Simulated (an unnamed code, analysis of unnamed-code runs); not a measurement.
## Si (Fd-3m): the host for defect calculations

Before any defect goes in: Si (Fd-3m) at rest, and how it screens a charge.

Method: plane-wave PAW DFT, r2SCAN; relaxation of the host's cell and atoms, in the first sound run; inputs show where later runs differ, in the unnamed code.

**What experiment says.**

For Si, diamond cubic (unstructured n-type silicon wafer, reference for black silicon, 300 K), “Enhanced near-infrared absorber: two-step fabricated structured black silicon and its device application” (2018, pmc:6179974) gives, by absorptance spectroscopy with Tauc analysis: band gap (indirect optical gap from Tauc plot of Kubelka-Munk function) 1.12 eV [Extrapolated Tauc tangent of Kubelka-Munk function at room temperature; phonon-assisted …].

Report form: the programs' logs are mostly left out.

## Step 1: Starting point

The structure is cubic, space group Fd-3m (No. 227). The conventional cell has a = 5.433 Å, b = 5.433 Å, c = 5.433 Å, α = 90.00°, β = 90.00°, γ = 90.00°. Nearest to Si lie 4 Si at 2.35 Å.

## Step 2: Host cell relaxation

Cell and atoms are relaxed together, until forces and stress fall under their thresholds.

cell/input.yaml reads:

```yaml
crystal:
  lattice:
    - [0.0, 2.7163948, 2.7163948]
    - [2.7163948, 0.0, 2.7163948]
    - [2.7163948, 2.7163948, 0.0]
  atoms:
    - { symbol: Si, position: [0.0, 0.0, 0.0] }
    - { symbol: Si, position: [0.25, 0.25, 0.25] }
basis:
  ecutwfc: 500
  xc_grid: 2
hamiltonian:
  xc: r2scan
kpoints:
  mp_grid: { grid: [9, 9, 9] }
scf:
  occupations: { method: fixed }
  max_iter: 100
relax:
  f_tol: 0.005
  max_steps: 60
  cell: {}
output:
  forces: true
  stress: true
checkpoint:
  write: "../cell.run"
  compress: false
  write_wavefunctions: false
  write_every: 100000
```

The run is started by

```bash
dft run input.yaml --threads 12 --pin off --max-ram 56524MiB --backend cuda --events-out ev --progress --plain --runs-dir out
```

Elapsed: 1.8 s, on 1 × NVIDIA GB200 with 12 threads of Arm Neoverse V2, shared host; peak memory 1.1 GiB; 3 s of CPU time.

Step by step:

```csv
step,energy less that of the first step (eV),largest force component (eV/Å),pressure (GPa),volume (Å³)
1,0.0000,0.0000,0.62,40.09
2,-0.0005,0.0000,0.13,40.29
3,-0.0005,0.0000,0.00,40.34
4*,-0.0005,0.0000,0.00,40.34
```

Relaxation steps marked * repeat the geometry before them on a plane-wave basis chosen anew for their cell, so energy and pressure can jump there.

```csv
"conventional cell, symmetrised",before,after,change
a (Å),5.433,5.444,+0.2 %
b (Å),5.433,5.444,+0.2 %
c (Å),5.433,5.444,+0.2 %
volume (Å³/atom),20.04,20.17,+0.6 %
```

Final coordinates:

```
Si
1.0
     0.00000    2.72212    2.72212
     2.72212    0.00000    2.72212
     2.72212    2.72212    0.00000
Si
2
Direct
  0.00000 0.00000 0.00000
  0.25000 0.25000 0.25000
```

This step gave:

| Property | Result |
| --- | --- |
| pressure | 8.95e-4 GPa |

The relaxation ends with a pressure of 0.00 GPa.

## Step 3: Dielectric tensors of the host

The response to a uniform electric field gives the electronic dielectric tensor.

This step: plane-wave PAW DFPT, PBEsol; dielectric tensors, Born charges and zone-centre modes of the host (unnamed code).

eps/input.yaml reads:

```yaml
crystal:
  lattice:
    - [0.0, 2.7221231153, 2.7221231153]
    - [2.7221231153, 0.0, 2.7221231153]
    - [2.7221231153, 2.7221231153, 0.0]
  atoms:
    - { symbol: Si, position: [0.0, 0.0, 0.0] }
    - { symbol: Si, position: [0.25, 0.25, 0.25] }
basis:
  ecutwfc: 420
hamiltonian:
  xc: pbesol
kpoints:
  mp_grid: { grid: [8, 8, 8] }
scf:
  occupations: { method: fixed }
  max_iter: 100
phonons:
  method: dfpt
  dielectric: true
  rigid_motions: translations
```

The job ended after 5.4 s (1 × NVIDIA GB200 with 12 threads; peak memory 1.6 GiB).

Electronic dielectric tensor:

```
13.32  0.00  0.00
 0.00 13.32  0.00
 0.00  0.00 13.32
```

Static dielectric tensor:

```
13.32  0.00  0.00
 0.00 13.32  0.00
 0.00  0.00 13.32
```

The electronic dielectric tensor is isotropic, 13.32. The static dielectric tensor is isotropic, 13.32.

## Step 4: Primitive cell on a dense mesh

A dense mesh gives the host's converged energy, against which the supercell's sampling is tested.

This step: plane-wave PAW DFT, r2SCAN; single point of the host's primitive cell on a dense mesh (unnamed code).

dense/input.yaml reads:

```yaml
crystal:
  lattice:
    - [0.0, 2.7221231153, 2.7221231153]
    - [2.7221231153, 0.0, 2.7221231153]
    - [2.7221231153, 2.7221231153, 0.0]
  atoms:
    - { symbol: Si, position: [0.0, 0.0, 0.0] }
    - { symbol: Si, position: [0.25, 0.25, 0.25] }
basis:
  ecutwfc: 500
  xc_grid: 2
hamiltonian:
  xc: r2scan
kpoints:
  mp_grid: { grid: [9, 9, 9] }
scf:
  occupations: { method: fermi_dirac, width: 0.01 }
  max_iter: 80
```

Wall time 1.3 s (1 × NVIDIA GB200 with 12 threads); peak memory 1 GiB.

## Step 5: Self-consistent run

This step: plane-wave PAW DFT, r2SCAN; single point of the defect-free supercell, a test of its k-points (unnamed code).

System of this step: Si (Fd-3m). The cell holds 216 atoms: 216 Si. Cell: a = 16.333 Å, b = 16.333 Å, c = 16.333 Å, α = 90.0°, β = 90.0°, γ = 90.0°.

pristine.sampling/input.yaml reads:

```yaml
crystal:
  lattice:
    - [16.3327386918, 0.0, 0.0]
    - [0.0, 16.3327386918, 0.0]
    - [0.0, 0.0, 16.3327386918]
  atoms:
    - { symbol: Si, position: [0.0, 0.0, 0.0] }
    - { symbol: Si, position: [0.0, 0.1666666667, 0.1666666667] }
    - { symbol: Si, position: [0.1666666667, 0.0, 0.1666666667] }
    - { symbol: Si, position: [0.1666666667, 0.1666666667, 0.0] }
    - { symbol: Si, position: [0.0833333333, 0.0833333333, 0.0833333333] }
    - { symbol: Si, position: [0.0833333333, 0.25, 0.25] }
    - { symbol: Si, position: [0.25, 0.0833333333, 0.25] }
    - { symbol: Si, position: [0.25, 0.25, 0.0833333333] }
    - { symbol: Si, position: [0.0, 0.0, 0.3333333333] }
    - { symbol: Si, position: [0.0, 0.1666666667, 0.5] }
    - { symbol: Si, position: [0.1666666667, 0.0, 0.5] }
    - { symbol: Si, position: [0.1666666667, 0.1666666667, 0.3333333333] }
    - { symbol: Si, position: [0.0833333333, 0.0833333333, 0.4166666667] }
    - { symbol: Si, position: [0.0833333333, 0.25, 0.5833333333] }
    - { symbol: Si, position: [0.25, 0.0833333333, 0.5833333333] }
    - { symbol: Si, position: [0.25, 0.25, 0.4166666667] }
    - { symbol: Si, position: [0.0, 0.0, 0.6666666667] }
    - { symbol: Si, position: [0.0, 0.1666666667, 0.8333333333] }
    - { symbol: Si, position: [0.1666666667, 0.0, 0.8333333333] }
    - { symbol: Si, position: [0.1666666667, 0.1666666667, 0.6666666667] }
    - { symbol: Si, position: [0.0833333333, 0.0833333333, 0.75] }
    - { symbol: Si, position: [0.0833333333, 0.25, 0.9166666667] }
    - { symbol: Si, position: [0.25, 0.0833333333, 0.9166666667] }
    - { symbol: Si, position: [0.25, 0.25, 0.75] }
    - { symbol: Si, position: [0.0, 0.3333333333, 0.0] }
    - { symbol: Si, position: [0.0, 0.5, 0.1666666667] }
    - { symbol: Si, position: [0.1666666667, 0.3333333333, 0.1666666667] }
    - { symbol: Si, position: [0.1666666667, 0.5, 0.0] }
    - { symbol: Si, position: [0.0833333333, 0.4166666667, 0.0833333333] }
    - { symbol: Si, position: [0.0833333333, 0.5833333333, 0.25] }
[... 180 atom lines left out ...]
    - { symbol: Si, position: [0.8333333333, 0.6666666667, 0.8333333333] }
    - { symbol: Si, position: [0.8333333333, 0.8333333333, 0.6666666667] }
    - { symbol: Si, position: [0.75, 0.75, 0.75] }
    - { symbol: Si, position: [0.75, 0.9166666667, 0.9166666667] }
    - { symbol: Si, position: [0.9166666667, 0.75, 0.9166666667] }
    - { symbol: Si, position: [0.9166666667, 0.9166666667, 0.75] }
basis:
  ecutwfc: 500
  xc_grid: 2
hamiltonian:
  xc: r2scan
kpoints:
  mp_grid: { grid: [1, 1, 1] }
scf:
  occupations: { method: fermi_dirac, width: 0.01 }
  max_iter: 80
```

It took 2.7 s on 1 × NVIDIA GB200 with 12 threads; peak memory 1.9 GiB.

Numbers from this step:

```
energy over dense mesh : 0.01293 eV/atom
```

## Step 6: What came out

* primitive cell vectors, lengths: 3.850, 3.850, 3.850 Å
* electronic dielectric constant: 13.32
* static dielectric constant: 13.32
* gap on the k-mesh of the response run (PBEsol): 0.52 eV
* energy an atom at the zone centre alone less that on the dense mesh: 0.013 eV

What this shows: Step 2: The cell grew by 0.6 % in volume. The k-mesh can miss the band edges, so this gap is an upper bound at this level. All at zero temperature.

Computed beside measured:

| quantity | measured | r2SCAN |
| --- | --- | --- |
| band gap (gap on the k-mesh) (eV) | 1.12 | 0.78 (-0.34 eV) |

Measured values from pmc:6179974 (2018).

How well it matches: The band gap is off by -0.34 eV. Local and semilocal functionals usually give gaps below the measured ones. The computed gap is read on a k-mesh, which can miss the band edges. An optical gap can lie under the band gap by the exciton's binding. Zero-point and thermal motion shift the measured gap.

[Logs are printed without paths, hosts, clocks, repeated set-up lines and the standing remarks that a program may print on its own settings, such as how far it seeks lower states.]

[Hosts, paths, dates, database ids (printed as entryN), source tags and the programs' standing remarks are cut or masked in the printed files.]

[Runs of the host that timed out are not shown.]

[For some hosts the program warned that the k-mesh of the response run may be too coarse for force constants and the static dielectric constant; such warnings are not always shown.]

[The program warned that the k-mesh of a response run behind this text may be too coarse: force constants, and the static dielectric constant and all else formed from them, are not shown converged.]
